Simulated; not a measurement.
**λ, α²F and ρ(T) of GePt (Pnma)**

Wanted: the electron–phonon coupling λ, α²F(ω) and the phonon-limited resistivity of GePt (Pnma), on meshes from cheap to dear.

Method: DFT PBE, scalar-relativistic, plane waves, PAW; PAW set soft_1.

The experiments to compare with:

“Strong Electron-Phonon Coupling Superconductivity Induced by a Low-lying Phonon in IrGe” (2018, arxiv:1803.07238) reports for PtGe, by low-temperature specific heat fit below 6 K (polycrystalline, solid-state reaction): Sommerfeld coefficient γ (normal-state electronic coefficient, per mol formula unit) 1.39 mJ/(mol K²).

### Step 1. Set-up

Symmetry: Pnma, No. 62, orthorhombic system. The conventional cell has a = 5.719 Å, b = 3.697 Å, c = 6.084 Å, α = 90.00°, β = 90.00°, γ = 90.00°. Nearest to Ge lie 6 Pt at 2.48 to 2.65 Å. Nearest to Pt lie 6 Ge at 2.48 to 2.65 Å. Farther neighbours are not listed.

### Step 2. Rough relaxation

The start is far from rest, so a relaxation with loose thresholds does the first part.

File input.yaml:

```yaml
crystal:
  lattice:
    - [5.719, 0.0, 0.0]
    - [0.0, 3.697, 0.0]
    - [0.0, 0.0, 6.084]
  atoms:
    - { symbol: Ge, position: [0.185, 0.25, 0.59] }
    - { symbol: Ge, position: [0.315, 0.75, 0.09] }
    - { symbol: Ge, position: [0.685, 0.25, 0.91] }
    - { symbol: Ge, position: [0.815, 0.75, 0.41] }
    - { symbol: Pt, position: [0.9995, 0.25, 0.1908] }
    - { symbol: Pt, position: [0.5005, 0.75, 0.6908] }
    - { symbol: Pt, position: [0.4995, 0.25, 0.3092] }
    - { symbol: Pt, position: [0.0005, 0.75, 0.8092] }
kpoints:
  mp_grid: { grid: [4, 6, 4] }
hamiltonian:
  xc: pbe
  pseudopotentials: { kind: paw, paw: { folder: soft_1 } }
scf:
  occupations: { method: gaussian, width: 0.1 }
output:
  forces: true
  stress: true
  eigenvalues: true
relax:
  adjacent_minimum: "off"
  f_tol: 0.05
  max_steps: 80
  cell: { stress_tol: 0.5 }
```

On the command line:

```sh
> dft run input.yaml --threads 8 --pin off --max-ram 20480MiB --backend cpu --events-out ev --progress --plain --runs-dir out
```

Numbers of over 12 decimals in the logs are rounded to 6 here.

The log of the run:

```text
The last accepted step is kept in <dir> (removed where the run ends without a failure and the disk answers)
Engine: dft, aarch64-unknown-linux-gnu
Pseudopotentials: kind: paw
Pseudopotential: Ge, paw, valence charge 14, recommended cutoff 420 eV (normal), soft_1/Ge.paw
Pseudopotential: Pt, paw, valence charge 18, recommended cutoff 420 eV (normal), soft_1/Pt.paw
Functional definition: PBE
  parameter kappa = 0.804
  parameter beta = 0.066725
  exchange = pbe_x(kappa = kappa, mu = beta*pi^2/3)
  correlation = pbe_c(beta = beta)
Crystal: 8 atoms, lattice volume = 128.635 Å³
Basis set: ecut = 420 eV, 2527 PW (Γ), exchange–correlation on 80×50×90 points (8 copies of the dense FFT grid, shifted against one another)
Bands: 77, of which v1, the nominal top of the filled ones, is band 64 counted from 1 (63 counted from 0)
Symmetry: 8 space group operations
Space group: Pnma (ITA 62), of the structure as read, at distance tolerance 5.0e-5 Å
k-points: 36 of 96
Non-local potential: Ge, projectors of the file, l = 0: 2, l = 1: 2, l = 2: 3, l = 3: 1
Non-local potential: Pt, projectors of the file, l = 0: 3, l = 1: 2, l = 2: 2, l = 3: 1
PAW form: soft (Blöchl's): semilocal exchange-correlation on the pseudo side does not see the compensation charge
PAW one-centre angular grid: Ge, 590 points (default); XC on 64 Gauss nodes
PAW one-centre angular grid: Pt, 590 points (default); XC on 64 Gauss nodes
Initial density: superposition of atomic densities (chi_scale 0.1, normalization cell, long waves kept (reshape's long-wave potential 0.00 eV rms))
Initial wavefunctions: pseudopotential atomic-orbital guess
Functional: x = pbe(κ = 0.804, μ = 0.219515), c = pbe(β = 0.066725)
SCF iter   1: F=—  HF=-67286.235485 eV  |F-HF|=—  |Δ(HF+E_count)|=         —  Δρ=1.03e-1  dr2=1.79e1  ethr=3.10e-3  ⟨swp⟩=5.1  Hψ=8917  notcnv=0  defer=17
preconditioner: auto → Kerker (q_TF=auto, 2.726 Å⁻¹)  [metal: Δε(μ)=0.072 eV  Ē_g=17.686 eV  σ=0.100 eV  W_gap=0.38  n_scr=42 (ndim 8)  ℏωp=32.1 eV  f_vac=0.000  D(μ)=2.19/eV (n_scr^D=10)]
SCF iter   2: F=—  HF=-67283.390420 eV  |F-HF|=—  |Δ(HF+E_count)|=    2.85e0  Δρ=5.27e-2  dr2=4.84e0  ethr=3.10e-3  ⟨swp⟩=2.0  Hψ=4129  notcnv=0  defer=218
SCF iter   3: F=—  HF=-67282.420658 eV  |F-HF|=—  |Δ(HF+E_count)|=   9.70e-1  Δρ=8.62e-3  dr2=1.03e-1  ethr=3.10e-3  ⟨swp⟩=2.0  Hψ=3657  notcnv=0  defer=218
SCF iter   4: F=—  HF=-67282.403783 eV  |F-HF|=—  |Δ(HF+E_count)|=   1.69e-2  Δρ=2.72e-3  dr2=9.81e-3  ethr=8.06e-5  ⟨swp⟩=2.0  Hψ=5168  notcnv=0  defer=236
SCF iter   5: F=—  HF=-67282.393253 eV  |F-HF|=—  |Δ(HF+E_count)|=   1.05e-2  Δρ=1.03e-3  dr2=2.07e-3  ethr=7.67e-6  ⟨swp⟩=2.1  Hψ=4008  notcnv=0  defer=236
SCF iter   6: F=—  HF=-67282.393073 eV  |F-HF|=—  |Δ(HF+E_count)|=   1.80e-4  Δρ=2.90e-4  dr2=1.29e-4  ethr=1.62e-6  ⟨swp⟩=2.0  Hψ=3545  notcnv=0  defer=236
SCF iter   7: F=—  HF=-67282.393047 eV  |F-HF|=—  |Δ(HF+E_count)|=   2.64e-5  Δρ=6.36e-5  dr2=5.36e-6  ethr=1.01e-7  ⟨swp⟩=3.0  Hψ=4755  notcnv=0  defer=236
SCF iter   8: F=—  HF=-67282.393026 eV  |F-HF|=—  |Δ(HF+E_count)|=   2.14e-5  Δρ=1.52e-5  dr2=3.73e-7  ethr=4.18e-9  ⟨swp⟩=2.0  Hψ=3537  notcnv=0  defer=236
SCF iter   9: F=-67282.393026 eV  HF=-67282.393026 eV  |F-HF|=1.89e-10  |Δ(HF+E_count)|=   1.03e-7  Δρ=4.08e-6  dr2=2.19e-8  ethr=7.81e-11  ⟨swp⟩=9.8  Hψ=11531  notcnv=0
SCF 1 converged in 9 iterations: F = -67282.393026 eV  dr2 = 2.19e-8
  greatest PAW one-centre occupation: 1.000 electrons in one spin orbital (limit 2), on the Pt atom at site 7 (counted from 0), in its partial waves of l = 0
relax step   1: F+E_penalty+E_count = -67282.39302579 eV  Δ(F+E_penalty+E_count) = +0.000e0 eV  max|allowed force component| = 1.016e-1 eV/Å  Δτ_max = 0.0000 Å  P = +8.299 GPa  Ω = 128.635 Å³  (9 SCF iters, dr2 threshold 1.00e-7 eV, accepted)
Crystal: 8 atoms, lattice volume = 139.755 Å³
Basis set: ecut = 420 eV, 2739 PW (Γ), exchange–correlation on 80×50×90 points (8 copies of the dense FFT grid, shifted against one another)
Initial density: handed on by an earlier stage of this run
Initial wavefunctions: those handed on with the density
iter 1 solved again at ethr=1.71e-4 eV; its pass at ethr=3.10e-3 eV (dr2=2.19e-1 eV) is discarded
SCF iter   1: F=—  HF=-67282.512332 eV  |F-HF|=—  |Δ(HF+E_count)|=         —  Δρ=1.13e-2  dr2=2.26e-1  ethr=1.71e-4  ⟨swp⟩=1.8  Hψ=11573  notcnv=0
preconditioner: auto → Kerker (q_TF=auto, 2.689 Å⁻¹)  [metal: Δε(μ)=0.086 eV  Ē_g=16.884 eV  σ=0.100 eV  W_gap=0.46  n_scr=42 (ndim 8)  ℏωp=30.8 eV  f_vac=0.007  D(μ)=2.69/eV (n_scr^D=10)]
SCF iter   2: F=—  HF=-67282.481454 eV  |F-HF|=—  |Δ(HF+E_count)|=   3.09e-2  Δρ=6.29e-3  dr2=7.32e-2  ethr=1.71e-4  ⟨swp⟩=1.0  Hψ=2772  notcnv=0
SCF iter   3: F=—  HF=-67282.469056 eV  |F-HF|=—  |Δ(HF+E_count)|=   1.24e-2  Δρ=1.24e-3  dr2=2.33e-3  ethr=5.72e-5  ⟨swp⟩=2.0  Hψ=3548  notcnv=0
SCF iter   4: F=—  HF=-67282.467987 eV  |F-HF|=—  |Δ(HF+E_count)|=   1.07e-3  Δρ=5.44e-4  dr2=3.94e-4  ethr=1.82e-6  ⟨swp⟩=2.0  Hψ=4452  notcnv=0
SCF iter   5: F=—  HF=-67282.467772 eV  |F-HF|=—  |Δ(HF+E_count)|=   2.14e-4  Δρ=1.57e-4  dr2=5.77e-5  ethr=3.08e-7  ⟨swp⟩=2.2  Hψ=4753  notcnv=0
SCF iter   6: F=—  HF=-67282.467765 eV  |F-HF|=—  |Δ(HF+E_count)|=   7.04e-6  Δρ=4.41e-5  dr2=2.86e-6  ethr=4.51e-8  ⟨swp⟩=2.1  Hψ=4140  notcnv=0
SCF iter   7: F=-67282.467765 eV  HF=-67282.467765 eV  |F-HF|=8.07e-8  |Δ(HF+E_count)|=   5.69e-7  Δρ=9.73e-6  dr2=2.20e-7  ethr=6.25e-10  ⟨swp⟩=5.9  Hψ=11431  notcnv=0
SCF 2 converged in 7 iterations: F = -67282.467765 eV  dr2 = 2.20e-7
relax step   2: F+E_penalty+E_count = -67282.46776472 eV  Δ(F+E_penalty+E_count) = -7.474e-2 eV  max|allowed force component| = 5.087e-2 eV/Å  Δτ_max = 0.0417 Å  P = -4.462 GPa  Ω = 139.755 Å³  energy of the carried Pulay correction = -5.491e-3 eV  (7 SCF iters, dr2 threshold 8.00e-7 eV, accepted)
Crystal: 8 atoms, lattice volume = 135.466 Å³
Basis set: ecut = 420 eV, 2647 PW (Γ), exchange–correlation on 80×50×90 points (8 copies of the dense FFT grid, shifted against one another)
iter 1 solved again at ethr=3.32e-5 eV; its pass at ethr=3.10e-3 eV (dr2=4.24e-2 eV) is discarded
SCF iter   1: F=—  HF=-67282.550615 eV  |F-HF|=—  |Δ(HF+E_count)|=         —  Δρ=5.15e-3  dr2=3.68e-2  ethr=3.32e-5  ⟨swp⟩=1.5  Hψ=11411  notcnv=0
preconditioner: auto → Kerker (q_TF=auto, 2.703 Å⁻¹)  [metal: Δε(μ)=0.021 eV  Ē_g=17.121 eV  σ=0.100 eV  W_gap=0.12  n_scr=42 (ndim 8)  ℏωp=31.3 eV  f_vac=0.002  D(μ)=3.11/eV (n_scr^D=20)]
SCF iter   2: F=—  HF=-67282.545271 eV  |F-HF|=—  |Δ(HF+E_count)|=   5.34e-3  Δρ=2.81e-3  dr2=1.16e-2  ethr=2.88e-5  ⟨swp⟩=1.0  Hψ=2772  notcnv=0
SCF iter   3: F=—  HF=-67282.543237 eV  |F-HF|=—  |Δ(HF+E_count)|=   2.03e-3  Δρ=4.75e-4  dr2=3.05e-4  ethr=9.08e-6  ⟨swp⟩=2.0  Hψ=3564  notcnv=0
SCF iter   4: F=—  HF=-67282.543034 eV  |F-HF|=—  |Δ(HF+E_count)|=   2.04e-4  Δρ=2.15e-4  dr2=5.49e-5  ethr=2.38e-7  ⟨swp⟩=2.0  Hψ=4428  notcnv=0
SCF iter   5: F=—  HF=-67282.543012 eV  |F-HF|=—  |Δ(HF+E_count)|=   2.13e-5  Δρ=6.18e-5  dr2=8.82e-6  ethr=4.29e-8  ⟨swp⟩=2.7  Hψ=5255  notcnv=0
SCF iter   6: F=-67282.543011 eV  HF=-67282.543011 eV  |F-HF|=2.07e-7  |Δ(HF+E_count)|=   1.44e-6  Δρ=1.64e-5  dr2=4.00e-7  ethr=6.25e-10  ⟨swp⟩=3.5  Hψ=10511  notcnv=0
SCF 3 converged in 6 iterations: F = -67282.543011 eV  dr2 = 4.00e-7
relax step   3: F+E_penalty+E_count = -67282.54301068 eV  Δ(F+E_penalty+E_count) = -7.525e-2 eV  max|allowed force component| = 1.971e-2 eV/Å  Δτ_max = 0.0232 Å  P = -0.498 GPa  Ω = 135.466 Å³  energy of the carried Pulay correction = -3.428e-3 eV  (6 SCF iters, dr2 threshold 8.00e-7 eV, accepted)
[...]
relax step   4: F+E_penalty+E_count = -67282.54476845 eV  Δ(F+E_penalty+E_count) = -1.758e-3 eV  max|allowed force component| = 1.517e-2 eV/Å  Δτ_max = 0.0060 Å  P = +0.092 GPa  Ω = 134.841 Å³  energy of the carried Pulay correction = -3.122e-3 eV  (6 SCF iters, dr2 threshold 8.00e-7 eV, accepted)
Basis set: ecut = 420 eV, 2627 PW (Γ), exchange–correlation on 80×54×90 points (8 copies of the dense FFT grid, shifted against one another)
Initial wavefunctions: pseudopotential atomic-orbital guess (no wavefunctions were taken with the density)
iter 1 solved again at ethr=6.68e-8 eV; its pass at ethr=3.10e-3 eV (dr2=8.55e-5 eV) is discarded
SCF iter   1: F=—  HF=-67282.544797 eV  |F-HF|=—  |Δ(HF+E_count)|=         —  Δρ=6.75e-4  dr2=1.53e-5  ethr=6.68e-8  ⟨swp⟩=3.2  Hψ=15523  notcnv=0
preconditioner: auto → Kerker (q_TF=auto, 2.705 Å⁻¹)  [metal: Δε(μ)=0.023 eV  Ē_g=17.135 eV  σ=0.100 eV  W_gap=0.13  n_scr=42 (ndim 8)  ℏωp=31.3 eV  f_vac=0.003  D(μ)=3.05/eV (n_scr^D=18)]
SCF iter   2: F=—  HF=-67282.546908 eV  |F-HF|=—  |Δ(HF+E_count)|=   2.11e-3  Δρ=3.44e-4  dr2=4.19e-6  ethr=1.19e-8  ⟨swp⟩=2.2  Hψ=3674  notcnv=0
SCF iter   3: F=—  HF=-67282.547650 eV  |F-HF|=—  |Δ(HF+E_count)|=   7.42e-4  Δρ=1.86e-5  dr2=2.33e-8  ethr=3.27e-9  ⟨swp⟩=2.2  Hψ=4259  notcnv=0
SCF iter   4: F=—  HF=-67282.547652 eV  |F-HF|=—  |Δ(HF+E_count)|=   1.83e-6  Δρ=3.44e-6  dr2=8.53e-9  ethr=1.82e-11  ⟨swp⟩=2.0  Hψ=4725  notcnv=0
iter 5 did not close the SCF: its close was put off for the readings that it lacked (scf_convergence_deferred on its scf_iter line)
SCF iter   5: F=-67282.547652 eV  HF=-67282.547652 eV  |F-HF|=1.51e-9  |Δ(HF+E_count)|=   1.77e-8  Δρ=8.54e-7  dr2=1.77e-9  ethr=6.67e-12  ⟨swp⟩=2.0  Hψ=4511  notcnv=0
SCF iter   6: F=-67282.547652 eV  HF=-67282.547652 eV  |F-HF|=1.89e-10  |Δ(HF+E_count)|=  2.04e-10  Δρ=3.24e-7  dr2=3.20e-10  ethr=1.38e-12  ⟨swp⟩=2.0  Hψ=8190  notcnv=0
SCF 5 converged in 6 iterations: F = -67282.547652 eV  dr2 = 3.20e-10
relax step   5: F+E_penalty+E_count = -67282.54765171 eV  Δ(F+E_penalty+E_count) = -2.883e-3 eV  max|allowed force component| = 1.527e-2 eV/Å  Δτ_max = 0.0000 Å  P = +0.081 GPa  Ω = 134.841 Å³  stress off target by 1.32e-1 GPa  SCF on the basis re-selected at this cell (its energy is not comparable with the rows above)  (6 SCF iters)
basis re-selected at this cell: Δ(F+E_penalty+E_count) = -2.883e-3 eV, ΔP = -0.011 GPa vs the last step (what re-selecting the basis moved, of the pressure what is left beyond the Pulay correction that the steps carried, after the strain that the cell walked since its last selection, with what the two solves' SCF thresholds leave and, on support functions, any second-order correction that the steps lacked; it is no measure of the basis error at this ecutwfc). The dense FFT grid was sized anew with the basis: this SCF ran on 40×27×45 points, the steps before it on 40×25×45, so part of this shift can come from that change (see relax.cell in the input reference). [rest of the remark cut]
SCF converged after 6 iterations
Free energy (F): -67282.547652 eV
Harris-Foulkes:  -67282.547652 eV  (|F-HF|=1.89e-10)
Internal energy: -67282.532380 eV  (E = F + TS)
E sigma→0 (E₀):  -67282.540016 eV
Entropy (-TS):   -0.015271 eV (-1.909 meV/atom)
Fermi energy:    16.914028 eV
--- Per-component energies (eV) ---
  E_band       = -1171.418637
  E_kinetic    = 2761.016171
  E_local      = -14350.363567  (includes V_loc(G=0)·N_el)
  E_nonlocal   = 1686.078781
  E_hartree    = 6260.115536
  E_xc         = -1217.619499
  E_vxc        = -1348.463330  (∫ρ·V_xc dr)
  E_paw        = -45991.264551  (= ΣΔE_a)
  E_vpaw       = -2439.922817  (= ΣTr[D̂ρ^β])
  E_aug_tail   = 0.004594  (compensation charges beyond the density's cutoff)
  E_ewald      = -16430.499844
  E_smearing   = -0.015271  (= −TS)
  E_closure    = -0.000000  (closes the sum)
  Σ components = -67282.547652   (vs F -67282.547652, Δ=0.00e0)
--- Forces (eV/Å), atoms counted from 1 ---
  atom   1  Ge    -0.00566030    -0.00000000    -0.01526990
  atom   2  Ge     0.00566030     0.00000000    -0.01526990
  atom   3  Ge    -0.00566030    -0.00000000     0.01526990
  atom   4  Ge     0.00566030     0.00000000     0.01526990
  atom   5  Pt     0.01026620     0.00000000     0.00377617
  atom   6  Pt    -0.01026620     0.00000000     0.00377617
  atom   7  Pt     0.01026620    -0.00000000    -0.00377617
  atom   8  Pt    -0.01026620    -0.00000000    -0.00377617
  max |Σ_I F_I| component: 6.94e-18 eV/Å
--- Stress (GPa, compression-positive) ---
        0.088374       0.000000      -0.000000
        0.000000       0.131609       0.000000
       -0.000000       0.000000       0.021822
  P = ⅓ Tr σ = 0.0806 GPa (0.806 kbar)
--- Band table (eV; the first three rows and the last of 36) ---
  k-point 0: bands = [... 60 lower, 14.5645, 15.5549, 15.6357, 16.0113, 17.5513, 17.7081, 19.9290, 20.1362, ... 9 higher]
  k-point 1: bands = [... 60 lower, 15.0908, 15.2818, 16.1344, 16.5658, 17.9849, 17.9849, 19.2895, 19.3576, ... 9 higher]
  k-point 2: bands = [... 60 lower, 15.1646, 15.1646, 16.9076, 16.9076, 18.0425, 18.0425, 18.7238, 18.7238, ... 9 higher]
  k-point 35: bands = [... 60 lower, 14.5690, 14.5690, 14.5690, 14.5690, 19.3096, 19.3096, 19.3096, 19.3096, ... 9 higher]
--- Relaxed structure (4 steps of the walk, 4 accepted, 1 SCFs on fresh bases) ---
  F+E_penalty+E_count = -67282.54765171 eV   max|allowed force component| = 1.527e-2 eV/Å   (the final SCF, on the basis selected at the relaxed cell)
  cell:  # Å, volume = 134.8407 Å³
    - [5.830213, 0.0, 0.0]
    - [0.0, 3.744424, 0.0]
    - [0.0, 0.0, 6.176631]
  atoms:
    - { symbol: Ge, position: [0.185801, 0.250000, 0.587920] }
    - { symbol: Ge, position: [0.314199, 0.750000, 0.087920] }
    - { symbol: Ge, position: [0.685801, 0.250000, 0.912080] }
    - { symbol: Ge, position: [0.814199, 0.750000, 0.412080] }
    - { symbol: Pt, position: [0.997867, 0.250000, 0.192205] }
    - { symbol: Pt, position: [0.502133, 0.750000, 0.692205] }
    - { symbol: Pt, position: [0.497867, 0.250000, 0.307795] }
    - { symbol: Pt, position: [0.0021328, 0.750000, 0.807795] }
```

Elapsed: 14 s, on 8 threads of Arm Neoverse V2, shared host; peak memory 0.89 GiB; 1.7 min of CPU time.

Step by step:

| step | energy less that of the first step (eV) | largest force component (eV/Å) | pressure (GPa) | volume (Å³) |
| --- | --- | --- | --- | --- |
| 1 | 0.0000 | 0.1016 | 8.30 | 128.63 |
| 2 | -0.0747 | 0.0509 | -4.46 | 139.75 |
| 3 | -0.1500 | 0.0197 | -0.50 | 135.47 |
| 4 | -0.1517 | 0.0152 | 0.09 | 134.84 |
| 5* | -0.1546 | 0.0153 | 0.08 | 134.84 |

Relaxation steps marked * repeat the geometry before them on a plane-wave basis chosen anew for their cell, so energy and pressure can jump there.

Forces are held to the 8 operations that the run works with; a distortion that breaks them can't arise in this run.

```csv
"conventional cell, symmetrised",before,after,change
a (Å),5.719,5.830,+1.9 %
b (Å),3.697,3.744,+1.3 %
c (Å),6.084,6.177,+1.5 %
volume (Å³/atom),16.08,16.86,+4.8 %
```

The atoms that moved most (Å, as changes of fractional coordinates times the final cell):

| atom | dx | dy | dz | length |
| --- | --- | --- | --- | --- |
| Ge2 | -0.005 | 0.000 | -0.013 | 0.014 |
| Ge1 | 0.005 | 0.000 | -0.013 | 0.014 |
| Ge4 | -0.005 | 0.000 | 0.013 | 0.014 |
| Ge3 | 0.005 | 0.000 | 0.013 | 0.014 |
| Pt6 | 0.010 | 0.000 | 0.009 | 0.013 |
| Pt7 | -0.010 | 0.000 | -0.009 | 0.013 |
| Pt5 | -0.010 | 0.000 | 0.009 | 0.013 |
| Pt8 | 0.010 | 0.000 | -0.009 | 0.013 |

Numbers from this step:

* pressure: 0.08060 GPa
* volume per atom: 16.86 Å³/atom
* metallic on mesh: yes
* gap on the k-mesh: 0 eV

The largest force is now 0.015 eV/Å and the largest stress component 0.13 GPa.

### Step 3. Relaxation

The structure is brought to rest under this functional.

File input.yaml:

```yaml
crystal:
  lattice:
    - [5.8302128621, 0.0, 0.0]
    - [0.0, 3.7444243012, 0.0]
    - [0.0, 0.0, 6.1766308443]
  atoms:
    - { symbol: Ge, position: [0.1858005168, 0.25, 0.5879199277] }
    - { symbol: Ge, position: [0.3141994832, 0.75, 0.0879199277] }
    - { symbol: Ge, position: [0.6858005168, 0.25, 0.9120800723] }
    - { symbol: Ge, position: [0.8141994832, 0.75, 0.4120800723] }
    - { symbol: Pt, position: [0.9978672043, 0.25, 0.1922048413] }
    - { symbol: Pt, position: [0.5021327957, 0.75, 0.6922048413] }
    - { symbol: Pt, position: [0.4978672043, 0.25, 0.3077951587] }
    - { symbol: Pt, position: [0.0021327957, 0.75, 0.8077951587] }
kpoints:
  mp_grid: { grid: [4, 8, 4] }
hamiltonian:
  xc: pbe
  pseudopotentials: { kind: paw, paw: { folder: soft_1 } }
scf:
  occupations: { method: gaussian, width: 0.1 }
output:
  forces: true
  stress: true
  eigenvalues: true
relax:
  adjacent_minimum: "off"
  f_tol: 0.005
  max_steps: 80
  cell: { stress_tol: 0.05 }
```

The log of the run:

```text
[the first part of the log is left out]
  atom   2  Ge    -0.00097431     0.00000000     0.00096312
  atom   3  Ge     0.00097431     0.00000000    -0.00096312
  atom   4  Ge    -0.00097431     0.00000000    -0.00096312
  atom   5  Pt    -0.00194034     0.00000000    -0.00094085
  atom   6  Pt     0.00194034    -0.00000000    -0.00094085
  atom   7  Pt    -0.00194034     0.00000000     0.00094085
  atom   8  Pt     0.00194034     0.00000000     0.00094085
  max |Σ_I F_I| component: 1.73e-18 eV/Å
--- Stress (GPa, compression-positive) ---
[...]
cell:  # Å, volume = 134.9887 Å³
    - [5.818248, 0.0, 0.0]
    - [0.0, 3.759026, 0.0]
    - [0.0, 0.0, 6.172057]
  atoms:
    - { symbol: Ge, position: [0.186644, 0.250000, 0.588825] }
    - { symbol: Ge, position: [0.313356, 0.75, 0.088825] }
    - { symbol: Ge, position: [0.686644, 0.250000, 0.911175] }
    - { symbol: Ge, position: [0.813356, 0.75, 0.411175] }
    - { symbol: Pt, position: [0.997631, 0.250000, 0.192628] }
    - { symbol: Pt, position: [0.502369, 0.75, 0.692628] }
    - { symbol: Pt, position: [0.497631, 0.250000, 0.307372] }
    - { symbol: Pt, position: [0.00236883, 0.75, 0.807372] }
[key lines of the parts left out:]
P = ⅓ Tr σ = 0.0005 GPa (0.005 kbar)
```

Run time: 17 s. Hardware: 8 threads; peak memory 0.95 GiB; 2.2 min of CPU time.

The steps of the relaxation:

```
step  energy less that of the first step (eV)  largest force component (eV/Å)  pressure (GPa)  volume (Å³)
   1                                   0.0000                          0.0285            0.07       134.84
   2                                  -0.0007                          0.0163           -0.10       135.11
   3                                  -0.0009                          0.0022            0.03       134.96
   4                                  -0.0009                          0.0019            0.00       134.99
   5                                  -0.0010                          0.0019            0.00       134.99
```

The log counts 1 steps on a newly chosen plane-wave basis, not all of them marked here; energy and pressure can jump at such steps.

```
conventional cell, symmetrised  before  after  change
                         a (Å)   5.830  5.818  -0.2 %
                         b (Å)   3.744  3.759  +0.4 %
                         c (Å)   6.177  6.172  -0.1 %
              volume (Å³/atom)   16.86  16.87  +0.1 %
```

Numbers from this step:

```yaml
pressure: 5.47e-4 GPa
volume_per_atom: 16.87 Å³/atom
```

The largest force is now 0.0019 eV/Å and the largest stress component 0.013 GPa.

(Continued in part 2 of 3.)

[Logs are printed without paths, hosts, clocks, repeated set-up lines and the standing remarks that a program may print on its own settings, such as how far it seeks lower states.]

[Hosts, paths, dates, database ids (printed as entryN), source tags and the programs' standing remarks are cut or masked in the printed files.]
